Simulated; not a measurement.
# Angle-resolved view of trilayer T-MgBr2

How far below the vacuum do the levels of trilayer T-MgBr2 lie, and where along the normal do they sit?

Calculated with an electronic-structure code; DFT, PBEsol, plane-wave PAW, default files, scalar-relativistic.

## (1) Set-up

The cell holds 9 atoms: 6 Br and 3 Mg. Cell: a = 3.810 Å, b = 3.810 Å, c = 30.650 Å, α = 90.0°, β = 90.0°, γ = 120.0°. It derives from MgBr2. How the cell was made: sheets cut from a layered crystal; 3 sheets. Regions: L1, 1 atom (1 Br); L2, 1 atom (1 Mg); L3, 1 atom (1 Br); mid, 1 atom (1 Mg); rest, 5 atoms (4 Br and 1 Mg). Vacuum lies along c.

## (2) Relaxation

The cut or typed positions aren't at rest, and spectra shift with geometry, so the relaxation comes first. A dispersion term is on, which sets the spacing of the sheets.

Input file input.yaml:

```yaml
crystal:
  lattice:
    - [3.81, 0.0, 0.0]
    - [-1.905, 3.299556788, 0.0]
    - [0.0, 0.0, 30.65]
  atoms:
    - { symbol: Br, position: [0.333333333, 0.666666667, 0.755301794] }
    - { symbol: Mg, position: [0.0, 0.0, 0.704241436] }
    - { symbol: Br, position: [0.666666667, 0.333333333, 0.653181077] }
    - { symbol: Br, position: [0.333333333, 0.666666667, 0.551060359] }
    - { symbol: Mg, position: [0.0, 0.0, 0.5] }
    - { symbol: Br, position: [0.666666667, 0.333333333, 0.448939641] }
    - { symbol: Br, position: [0.333333333, 0.666666667, 0.346818923] }
    - { symbol: Mg, position: [0.0, 0.0, 0.295758564] }
    - { symbol: Br, position: [0.666666667, 0.333333333, 0.244698206] }
kpoints:
  mp_grid: { grid: [6, 6, 1] }
scf:
  occupations: { method: fermi_dirac, width: 0.02 }
  n_extra_bands: 9
hamiltonian:
  xc: pbesol
  pseudopotentials: { kind: paw }
  dispersion: d3bj
output:
  forces: true
  write_potential: true
  volumetric_format: []
relax:
  f_tol: 0.03
  max_steps: 45
  cell: { fix: [c, alpha, beta] }
```

The run is started by

```sh
> dft run input.yaml --threads 4 --pin off --max-ram 12288MiB --backend cpu --events-out ev --progress --plain --runs-dir out
```

Numbers of over 12 decimals in the logs are rounded to 6 here.

Output:

```text
scf.n_extra_bands = 9 over 36 filled bands (N_el = 72.0): the run solves 45 bands
Engine: dft, x86_64-unknown-linux-gnu
Pseudopotentials: kind: paw
Pseudopotential: Br, paw, valence charge 7, recommended cutoff 420 eV (normal), Br.paw
Pseudopotential: Mg, paw, valence charge 10, recommended cutoff 420 eV (normal), Mg.paw
Functional definition: PBEsol
  exchange = pbesol_x
  correlation = pbesol_c
Crystal: 9 atoms, lattice volume = 385.311 Å³
Basis set: ecut = 420 eV, 7519 PW (Γ), exchange–correlation on 54×54×432 points (8 copies of the dense FFT grid, shifted against one another)
Bands: 45, of which v1, the nominal top of the filled ones, is band 36 counted from 1 (35 counted from 0)
Symmetry: 12 space group operations
Space group: P-3m1 (ITA 164), of the structure as read, at distance tolerance 7.3e-5 Å
k-points: 7 of 36
Non-local potential: Br, projectors of the file, l = 0: 2, l = 1: 2, l = 2: 2
Non-local potential: Mg, projectors of the file, l = 0: 3, l = 1: 2, l = 2: 1
PAW form: soft (Blöchl's): semilocal exchange-correlation on the pseudo side does not see the compensation charge
PAW frozen core: Br, regenerated for the run's functional, and the local potential with it (the file was generated under x = pbe(κ = 0.804, μ = 0.219515), c = pbe(β = 0.066725))
PAW frozen core: Mg, regenerated for the run's functional, and the local potential with it (the file was generated under x = pbe(κ = 0.804, μ = 0.219515), c = pbe(β = 0.066725))
PAW one-centre angular grid: Br, 110 points (default); XC on 64 Gauss nodes
PAW one-centre angular grid: Mg, 110 points (default); XC on 64 Gauss nodes
Initial density: superposition of atomic densities (neutral atoms: chi_scale 0, normalization atom), corrected by the library's trained network
Initial wavefunctions: pseudopotential atomic-orbital guess
Functional: x = pbesol(κ = 0.804, μ = 0.123457), c = pbesol(β = 0.046)
SCF iter   1: F=—  HF=-22170.255246 eV  |F-HF|=—  |Δ(HF+E_count)|=         —  Δρ=1.59e-3  dr2=1.15e-2  ethr=1.77e-3  ⟨swp⟩=12.9  Hψ=1856  notcnv=0
preconditioner: auto → Resta (q_TF=auto, 2.063 Å⁻¹)  ε∞=2.4  [insulator: Δε(μ)=4.304 eV  Ē_g=11.161 eV  σ=0.020 eV  W_gap=1.00  n_scr=62 (ndim 8)  ℏωp=13.1 eV  f_vac=0.389  D(μ)=0.00/eV (n_scr^D=0)  ε∞_Penn≈2.4  vacuum switching on, ρ_ref=9.0e-3 e/Å³]
SCF iter   2: F=—  HF=-22170.254148 eV  |F-HF|=—  |Δ(HF+E_count)|=   1.10e-3  Δρ=8.13e-4  dr2=3.42e-3  ethr=1.59e-5  ⟨swp⟩=3.6  Hψ=770  notcnv=0  defer=19
SCF iter   3: F=—  HF=-22170.254176 eV  |F-HF|=—  |Δ(HF+E_count)|=   2.79e-5  Δρ=2.54e-4  dr2=6.76e-4  ethr=4.75e-6  ⟨swp⟩=2.3  Hψ=488  notcnv=0  defer=19
SCF iter   4: F=—  HF=-22170.254027 eV  |F-HF|=—  |Δ(HF+E_count)|=   1.48e-4  Δρ=9.62e-5  dr2=3.95e-5  ethr=9.39e-7  ⟨swp⟩=2.0  Hψ=435  notcnv=0  defer=19
SCF iter   5: F=—  HF=-22170.254158 eV  |F-HF|=—  |Δ(HF+E_count)|=   1.30e-4  Δρ=2.08e-5  dr2=5.47e-6  ethr=5.48e-8  ⟨swp⟩=2.0  Hψ=437  notcnv=0  defer=19
SCF iter   6: F=—  HF=-22170.254157 eV  |F-HF|=—  |Δ(HF+E_count)|=   2.09e-7  Δρ=7.27e-6  dr2=4.40e-7  ethr=7.60e-9  ⟨swp⟩=2.0  Hψ=413  notcnv=0  defer=19
SCF iter   7: F=-22170.254158 eV  HF=-22170.254158 eV  |F-HF|=3.29e-8  |Δ(HF+E_count)|=   2.09e-7  Δρ=2.18e-6  dr2=1.91e-8  ethr=1.39e-10  ⟨swp⟩=10.6  Hψ=2321  notcnv=0
SCF 1 converged in 7 iterations: F = -22170.254158 eV  dr2 = 1.91e-8
  greatest PAW one-centre occupation: 1.000 electrons in one spin orbital (limit 2), on the Mg atom at site 4 (counted from 0), in its partial waves of l = 0
relax step   1: F+E_penalty+E_count = -22170.25415772 eV  Δ(F+E_penalty+E_count) = +0.000e0 eV  max|allowed force component| = 3.921e-1 eV/Å  Δτ_max = 0.0000 Å  P = -1.327 GPa  Ω = 385.311 Å³  fix = [c, alpha, beta]  reactions: c -1.668 GPa  (7 SCF iters, dr2 threshold 1.00e-7 eV, accepted)
Crystal: 9 atoms, lattice volume = 383.272 Å³
Basis set: ecut = 420 eV, 7483 PW (Γ), exchange–correlation on 54×54×432 points (8 copies of the dense FFT grid, shifted against one another)
Initial density: handed on by an earlier stage of this run
Initial wavefunctions: those handed on with the density
iter 1 solved again at ethr=1.39e-4 eV; its pass at ethr=3.10e-3 eV (dr2=1.00e-1 eV) is discarded
SCF iter   1: F=—  HF=-22170.310433 eV  |F-HF|=—  |Δ(HF+E_count)|=         —  Δρ=3.69e-3  dr2=1.17e-1  ethr=1.39e-4  ⟨swp⟩=3.1  Hψ=1788  notcnv=0
eigensolver tolerance schedule calibrated: the retry pair's looser diagonalisation under-reported the residual by θ = 0.15 (0.11/decade); ethr = c·dr2/N_el runs at the constant in force after the calibration composes with the one it found (an armed cap, an earlier calibration), c = 8.6e-2
preconditioner: auto → Resta (q_TF=auto, 2.065 Å⁻¹)  ε∞=2.3  [insulator: Δε(μ)=4.661 eV  Ē_g=11.511 eV  σ=0.020 eV  W_gap=1.00  n_scr=62 (ndim 8)  ℏωp=13.1 eV  f_vac=0.403  D(μ)=0.00/eV (n_scr^D=0)  ε∞_Penn≈2.3  vacuum switching on, ρ_ref=9.6e-3 e/Å³]
SCF iter   2: F=—  HF=-22170.280902 eV  |F-HF|=—  |Δ(HF+E_count)|=   2.95e-2  Δρ=1.66e-3  dr2=1.22e-2  ethr=1.39e-4  ⟨swp⟩=3.7  Hψ=527  notcnv=0
SCF iter   3: F=—  HF=-22170.278551 eV  |F-HF|=—  |Δ(HF+E_count)|=   2.35e-3  Δρ=5.28e-4  dr2=1.12e-3  ethr=1.46e-5  ⟨swp⟩=2.9  Hψ=531  notcnv=0
SCF iter   4: F=—  HF=-22170.278513 eV  |F-HF|=—  |Δ(HF+E_count)|=   3.71e-5  Δρ=8.29e-5  dr2=6.34e-5  ethr=1.33e-6  ⟨swp⟩=2.0  Hψ=443  notcnv=0
SCF iter   5: F=—  HF=-22170.278670 eV  |F-HF|=—  |Δ(HF+E_count)|=   1.57e-4  Δρ=3.52e-5  dr2=1.07e-5  ethr=7.55e-8  ⟨swp⟩=2.0  Hψ=468  notcnv=0
SCF iter   6: F=-22170.278671 eV  HF=-22170.278671 eV  |F-HF|=6.90e-8  |Δ(HF+E_count)|=   7.80e-7  Δρ=1.02e-5  dr2=4.89e-7  ethr=1.07e-9  ⟨swp⟩=9.9  Hψ=2666  notcnv=0
SCF 2 converged in 6 iterations: F = -22170.278671 eV  dr2 = 4.89e-7
relax step   2: F+E_penalty+E_count = -22170.27867099 eV  Δ(F+E_penalty+E_count) = -2.451e-2 eV  max|allowed force component| = 4.027e-1 eV/Å  Δτ_max = 0.1916 Å  P = +0.489 GPa  Ω = 383.272 Å³  energy of the carried Pulay correction = +1.112e-4 eV  fix = [c, alpha, beta]  reactions: c +0.988 GPa  (6 SCF iters, dr2 threshold 9.00e-7 eV, accepted)
Crystal: 9 atoms, lattice volume = 378.598 Å³
Basis set: ecut = 420 eV, 7375 PW (Γ), exchange–correlation on 54×54×432 points (8 copies of the dense FFT grid, shifted against one another)
iter 1 solved again at ethr=7.75e-5 eV; its pass at ethr=3.10e-3 eV (dr2=5.58e-2 eV) is discarded
SCF iter   1: F=—  HF=-22170.361507 eV  |F-HF|=—  |Δ(HF+E_count)|=         —  Δρ=3.40e-3  dr2=5.02e-2  ethr=7.75e-5  ⟨swp⟩=3.0  Hψ=1837  notcnv=0
preconditioner: auto → Resta (q_TF=auto, 2.069 Å⁻¹)  ε∞=2.3  [insulator: Δε(μ)=4.589 eV  Ē_g=11.435 eV  σ=0.020 eV  W_gap=1.00  n_scr=62 (ndim 8)  ℏωp=13.2 eV  f_vac=0.403  D(μ)=0.00/eV (n_scr^D=0)  ε∞_Penn≈2.3  vacuum switching on, ρ_ref=9.5e-3 e/Å³]
SCF iter   2: F=—  HF=-22170.355973 eV  |F-HF|=—  |Δ(HF+E_count)|=   5.53e-3  Δρ=1.75e-3  dr2=1.02e-2  ethr=6.97e-5  ⟨swp⟩=3.0  Hψ=455  notcnv=0
SCF iter   3: F=—  HF=-22170.356411 eV  |F-HF|=—  |Δ(HF+E_count)|=   4.37e-4  Δρ=4.82e-4  dr2=1.04e-3  ethr=1.41e-5  ⟨swp⟩=3.1  Hψ=522  notcnv=0
SCF iter   4: F=—  HF=-22170.356521 eV  |F-HF|=—  |Δ(HF+E_count)|=   1.10e-4  Δρ=9.61e-5  dr2=6.00e-5  ethr=1.45e-6  ⟨swp⟩=2.0  Hψ=468  notcnv=0
SCF iter   5: F=—  HF=-22170.356663 eV  |F-HF|=—  |Δ(HF+E_count)|=   1.42e-4  Δρ=3.75e-5  dr2=3.64e-6  ethr=8.34e-8  ⟨swp⟩=2.0  Hψ=454  notcnv=0
SCF iter   6: F=-22170.356665 eV  HF=-22170.356665 eV  |F-HF|=3.93e-8  |Δ(HF+E_count)|=   1.51e-6  Δρ=4.75e-6  dr2=9.79e-8  ethr=1.25e-9  ⟨swp⟩=11.0  Hψ=2506  notcnv=0
SCF 3 converged in 6 iterations: F = -22170.356665 eV  dr2 = 9.79e-8
relax step   3: F+E_penalty+E_count = -22170.35666482 eV  Δ(F+E_penalty+E_count) = -7.799e-2 eV  max|allowed force component| = 4.600e-2 eV/Å  Δτ_max = 0.1917 Å  P = -0.102 GPa  Ω = 378.598 Å³  energy of the carried Pulay correction = +3.685e-4 eV  fix = [c, alpha, beta]  reactions: c -0.066 GPa  (6 SCF iters, dr2 threshold 9.00e-7 eV, accepted)
Crystal: 9 atoms, lattice volume = 377.775 Å³
iter 1 solved again at ethr=8.51e-7 eV; its pass at ethr=3.10e-3 eV (dr2=6.13e-4 eV) is discarded
SCF iter   1: F=—  HF=-22170.357394 eV  |F-HF|=—  |Δ(HF+E_count)|=         —  Δρ=3.89e-4  dr2=6.45e-4  ethr=8.51e-7  ⟨swp⟩=3.0  Hψ=1667  notcnv=0
preconditioner: auto → Resta (q_TF=auto, 2.070 Å⁻¹)  ε∞=2.3  [insulator: Δε(μ)=4.598 eV  Ē_g=11.433 eV  σ=0.020 eV  W_gap=1.00  n_scr=62 (ndim 8)  ℏωp=13.2 eV  f_vac=0.403  D(μ)=0.00/eV (n_scr^D=0)  ε∞_Penn≈2.3  vacuum switching on, ρ_ref=9.5e-3 e/Å³]
SCF iter   2: F=—  HF=-22170.357335 eV  |F-HF|=—  |Δ(HF+E_count)|=   5.91e-5  Δρ=1.94e-4  dr2=1.15e-4  ethr=8.51e-7  ⟨swp⟩=1.9  Hψ=376  notcnv=0
SCF iter   3: F=—  HF=-22170.357469 eV  |F-HF|=—  |Δ(HF+E_count)|=   1.33e-4  Δρ=6.48e-5  dr2=1.65e-5  ethr=1.60e-7  ⟨swp⟩=2.1  Hψ=505  notcnv=0
SCF iter   4: F=—  HF=-22170.357470 eV  |F-HF|=—  |Δ(HF+E_count)|=   1.04e-6  Δρ=9.03e-6  dr2=4.07e-7  ethr=2.30e-8  ⟨swp⟩=2.1  Hψ=433  notcnv=0
SCF iter   5: F=-22170.357470 eV  HF=-22170.357470 eV  |F-HF|=1.08e-8  |Δ(HF+E_count)|=   6.94e-9  Δρ=3.33e-6  dr2=2.63e-8  ethr=1.84e-10  ⟨swp⟩=10.9  Hψ=2394  notcnv=0
SCF 4 converged in 5 iterations: F = -22170.357470 eV  dr2 = 2.63e-8
relax step   4: F+E_penalty+E_count = -22170.35746956 eV  Δ(F+E_penalty+E_count) = -8.047e-4 eV  max|allowed force component| = 3.866e-3 eV/Å  Δτ_max = 0.0162 Å  P = -0.031 GPa  Ω = 377.775 Å³  energy of the carried Pulay correction = +4.141e-4 eV  fix = [c, alpha, beta]  reactions: c -0.014 GPa  (5 SCF iters, dr2 threshold 1.32e-7 eV, accepted)
Initial wavefunctions: pseudopotential atomic-orbital guess (no wavefunctions were taken with the density)
iter 1 solved again at ethr=5.43e-6 eV; its pass at ethr=3.10e-3 eV (dr2=3.91e-3 eV) is discarded
SCF iter   1: F=—  HF=-22170.356891 eV  |F-HF|=—  |Δ(HF+E_count)|=         —  Δρ=1.43e-5  dr2=1.88e-7  ethr=5.43e-6  ⟨swp⟩=3.9  Hψ=2661  notcnv=0
eigensolver tolerance schedule: the retry pair's looser diagonalisation over-reported the residual by 20823.44 of it (diagonalisation noise at an unbounded share of the residual, at the tolerance the schedule requests for it); recorded, not acted on — ethr = c·dr2/N_el stays at c = 1.0e-1
preconditioner: auto → Resta (q_TF=auto, 2.070 Å⁻¹)  ε∞=2.3  [insulator: Δε(μ)=4.598 eV  Ē_g=11.434 eV  σ=0.020 eV  W_gap=1.00  n_scr=62 (ndim 8)  ℏωp=13.2 eV  f_vac=0.403  D(μ)=0.00/eV (n_scr^D=0)  ε∞_Penn≈2.3  vacuum switching on, ρ_ref=9.5e-3 e/Å³]
SCF iter   2: F=—  HF=-22170.357031 eV  |F-HF|=—  |Δ(HF+E_count)|=   1.40e-4  Δρ=6.01e-6  dr2=7.67e-8  ethr=2.61e-10  ⟨swp⟩=4.4  Hψ=956  notcnv=0
SCF iter   3: F=—  HF=-22170.357031 eV  |F-HF|=—  |Δ(HF+E_count)|=   2.84e-8  Δρ=3.64e-6  dr2=1.49e-8  ethr=1.07e-10  ⟨swp⟩=2.3  Hψ=434  notcnv=0
SCF iter   4: F=—  HF=-22170.357031 eV  |F-HF|=—  |Δ(HF+E_count)|=   2.75e-8  Δρ=5.31e-7  dr2=6.67e-10  ethr=2.06e-11  ⟨swp⟩=2.0  Hψ=477  notcnv=0
SCF iter   5: F=—  HF=-22170.357031 eV  |F-HF|=—  |Δ(HF+E_count)|=  1.53e-10  Δρ=2.16e-7  dr2=1.75e-10  ethr=1.00e-12  ⟨swp⟩=2.0  Hψ=458  notcnv=0
SCF iter   6: F=-22170.357031 eV  HF=-22170.357031 eV  |F-HF|=0.00e0  |Δ(HF+E_count)|=  4.00e-11  Δρ=1.00e-7  dr2=2.79e-11  ethr=1.00e-12  ⟨swp⟩=10.0  Hψ=1736  notcnv=0
SCF 5 converged in 6 iterations: F = -22170.357031 eV  dr2 = 2.79e-11
relax step   5: F+E_penalty+E_count = -22170.35703108 eV  Δ(F+E_penalty+E_count) = +4.385e-4 eV  max|allowed force component| = 3.795e-3 eV/Å  Δτ_max = 0.0000 Å  P = -0.030 GPa  Ω = 377.775 Å³  fix = [c, alpha, beta]  reactions: c -0.013 GPa  stress off target by 3.86e-2 GPa on what of the cell is left free  SCF on the basis re-selected at this cell (its energy is not comparable with the rows above)  (6 SCF iters)
basis re-selected at this cell: Δ(F+E_penalty+E_count) = +4.385e-4 eV, ΔP = +0.001 GPa vs the last step (what re-selecting the basis moved, of the pressure what is left beyond the Pulay correction that the steps carried, after the strain that the cell walked since its last selection, with what the two solves' SCF thresholds leave and, on support functions, any second-order correction that the steps lacked; it is no m [...]
SCF converged after 6 iterations
Free energy (F): -22170.357031 eV
Harris-Foulkes:  -22170.357031 eV  (|F-HF|=0.00e0)
Internal energy: -22170.357031 eV  (E = F + TS)
E sigma→0 (E₀):  -22170.357031 eV
Fermi energy:    1.260470 eV
--- Per-component energies (eV) ---
  E_band       = -1466.417314
  E_kinetic    = 1034.758649
  E_local      = -41536.760635  (includes V_loc(G=0)·N_el)
  E_nonlocal   = 712.533781
  E_hartree    = 19607.699255
  E_xc         = -1659.458130
  E_vxc        = -740.111317  (∫ρ·V_xc dr)
  E_paw        = -14061.834589  (= ΣΔE_a)
  E_vpaw       = -152.236287  (= ΣTr[D̂ρ^β])
  E_aug_tail   = -0.000016  (compensation charges beyond the density's cutoff)
  E_ewald      = 13733.849684
  E_disp       = -1.875239  (pairwise vdW)
  E_core_change = 0.730209  (= ΣΔE_core)
  E_smearing   = -0.000000  (= −TS)
  E_closure    = -0.000000  (closes the sum)
  Σ components = -22170.357031   (vs F -22170.357031, Δ=0.00e0)
--- Forces (eV/Å), atoms counted from 1 ---
  atom   1  Br    -0.00000000     0.00000000     0.00154619
  atom   2  Mg     0.00000000     0.00000000    -0.00379527
  atom   3  Br     0.00000000    -0.00000000     0.00168491
  atom   4  Br    -0.00000000     0.00000000    -0.00230961
  atom   5  Mg     0.00000000    -0.00000000     0.00000000
  atom   6  Br    -0.00000000    -0.00000000     0.00230961
  atom   7  Br     0.00000000     0.00000000    -0.00168491
  atom   8  Mg    -0.00000000    -0.00000000     0.00379527
  atom   9  Br    -0.00000000    -0.00000000    -0.00154619
  max |Σ_I F_I| component: 3.70e-17 eV/Å
--- Stress (GPa, compression-positive) ---
       -0.038590       0.000000      -0.000000
        0.000000      -0.038590      -0.000000
       -0.000000      -0.000000      -0.012642
  P = ⅓ Tr σ = -0.0299 GPa (-0.299 kbar)
--- Band table (eV; the first three rows and the last of 7) ---
  k-point 0: bands = [... 32 lower, -1.0830, -1.0745, -1.0533, -1.0533, 3.5447, 3.9404, 4.4674, 4.9080, ... 5 higher]
  k-point 1: bands = [... 32 lower, -1.2734, -1.1885, -1.1357, -1.0817, 4.5837, 4.7808, 5.0836, 5.7779, ... 5 higher]
  k-point 2: bands = [... 32 lower, -1.5206, -1.4345, -1.4272, -1.3556, 4.6092, 4.8152, 4.9509, 5.3819, ... 5 higher]
  k-point 6: bands = [... 32 lower, -1.8303, -1.8303, -1.5631, -1.5631, 4.9067, 5.2874, 5.6999, 6.4776, ... 5 higher]
--- Relaxed structure (4 steps of the walk, 4 accepted, 1 SCFs on fresh bases) ---
  F+E_penalty+E_count = -22170.35703108 eV   max|allowed force component| = 3.795e-3 eV/Å   (the final SCF, on the basis selected at the relaxed cell)
  cell:  # Å, volume = 377.7750 Å³
    - [3.772559, 0.0, 0]
    - [-1.886279, 3.267132, 0]
    - [0, 0, 30.65]
  atoms:
    - { symbol: Br, position: [0.333333, 0.666667, 0.747426] }
    - { symbol: Mg, position: [-3.66590945744745e-18, 0, 0.698085] }
    - { symbol: Br, position: [0.666667, 0.333333, 0.648914] }
    - { symbol: Br, position: [0.333333, 0.666667, 0.549100] }
    - { symbol: Mg, position: [0, 0, 0.5] }
    - { symbol: Br, position: [0.666667, 0.333333, 0.450900] }
    - { symbol: Br, position: [0.333333, 0.666667, 0.351086] }
    - { symbol: Mg, position: [3.66590945744745e-18, 0, 0.301915] }
    - { symbol: Br, position: [0.666667, 0.333333, 0.252574] }
```

Wall time 5.9 s (4 threads of AMD EPYC 9R14 (Zen 4), shared host); peak memory 0.86 GiB; 21 s of CPU time.

Step by step:

| step | energy less that of the first step (eV) | largest force component (eV/Å) | pressure (GPa) | volume (Å³) |
| --- | --- | --- | --- | --- |
| 1 | 0.0000 | 0.3921 | -1.33 | 385.31 |
| 2 | -0.0245 | 0.4027 | 0.49 | 383.27 |
| 3 | -0.1025 | 0.0460 | -0.10 | 378.60 |
| 4 | -0.1033 | 0.0039 | -0.03 | 377.77 |
| 5* | -0.1029 | 0.0038 | -0.03 | 377.77 |

Relaxation steps marked * repeat the geometry before them on a plane-wave basis chosen anew for their cell, so energy and pressure can jump there.

The run keeps the 12 symmetry operations that it works with, so distortions that break them were not tested.

| cell as run | before | after | change |
| --- | --- | --- | --- |
| a (Å) | 3.810 | 3.773 | -1.0 % |
| b (Å) | 3.810 | 3.773 | -1.0 % |

The atoms that moved most (Å, along periodic axes as changes of fractional coordinates times the final cell, across vacuum about the mean position):

| atom | dx | dy | dz | length |
| --- | --- | --- | --- | --- |
| Br9 | 0.000 | 0.000 | 0.241 | 0.241 |
| Br1 | 0.000 | 0.000 | -0.241 | 0.241 |
| Mg8 | 0.000 | 0.000 | 0.189 | 0.189 |
| Mg2 | 0.000 | 0.000 | -0.189 | 0.189 |
| Br7 | 0.000 | 0.000 | 0.131 | 0.131 |
| Br3 | 0.000 | 0.000 | -0.131 | 0.131 |
| Br6 | 0.000 | 0.000 | 0.060 | 0.060 |
| Br4 | 0.000 | 0.000 | -0.060 | 0.060 |

This step gave:

```yaml
free_energy: -22170.3570 eV
fermi_energy: 1.260 eV
symmetry_operations: 12
pressure: -0.02994 GPa
gap_on_the_k_mesh: 4.598 eV
ionisation_potential_upper_face: 7.262 eV
upper_vacuum_level_less_the_lowest_empty_level_kohn_sham_affinity: 2.664 eV
ionisation_potential_lower_face: 7.262 eV
```

The relaxation ends with a largest force component of 0.0038 eV/Å.

(Part 1 of 3 ends here.)

[Logs are printed without paths, hosts, clocks, repeated set-up lines and the standing remarks that a program may print on its own settings, such as how far it seeks lower states.]

[Hosts, paths, dates, database ids (printed as entryN), source tags and the programs' standing remarks are cut or masked in the printed files.]

[Maps of the electrostatic potential energy from the program leave out the sawtooth potential of an applied field or a dipole correction, so their vacuum need not be flat; work functions include it.]
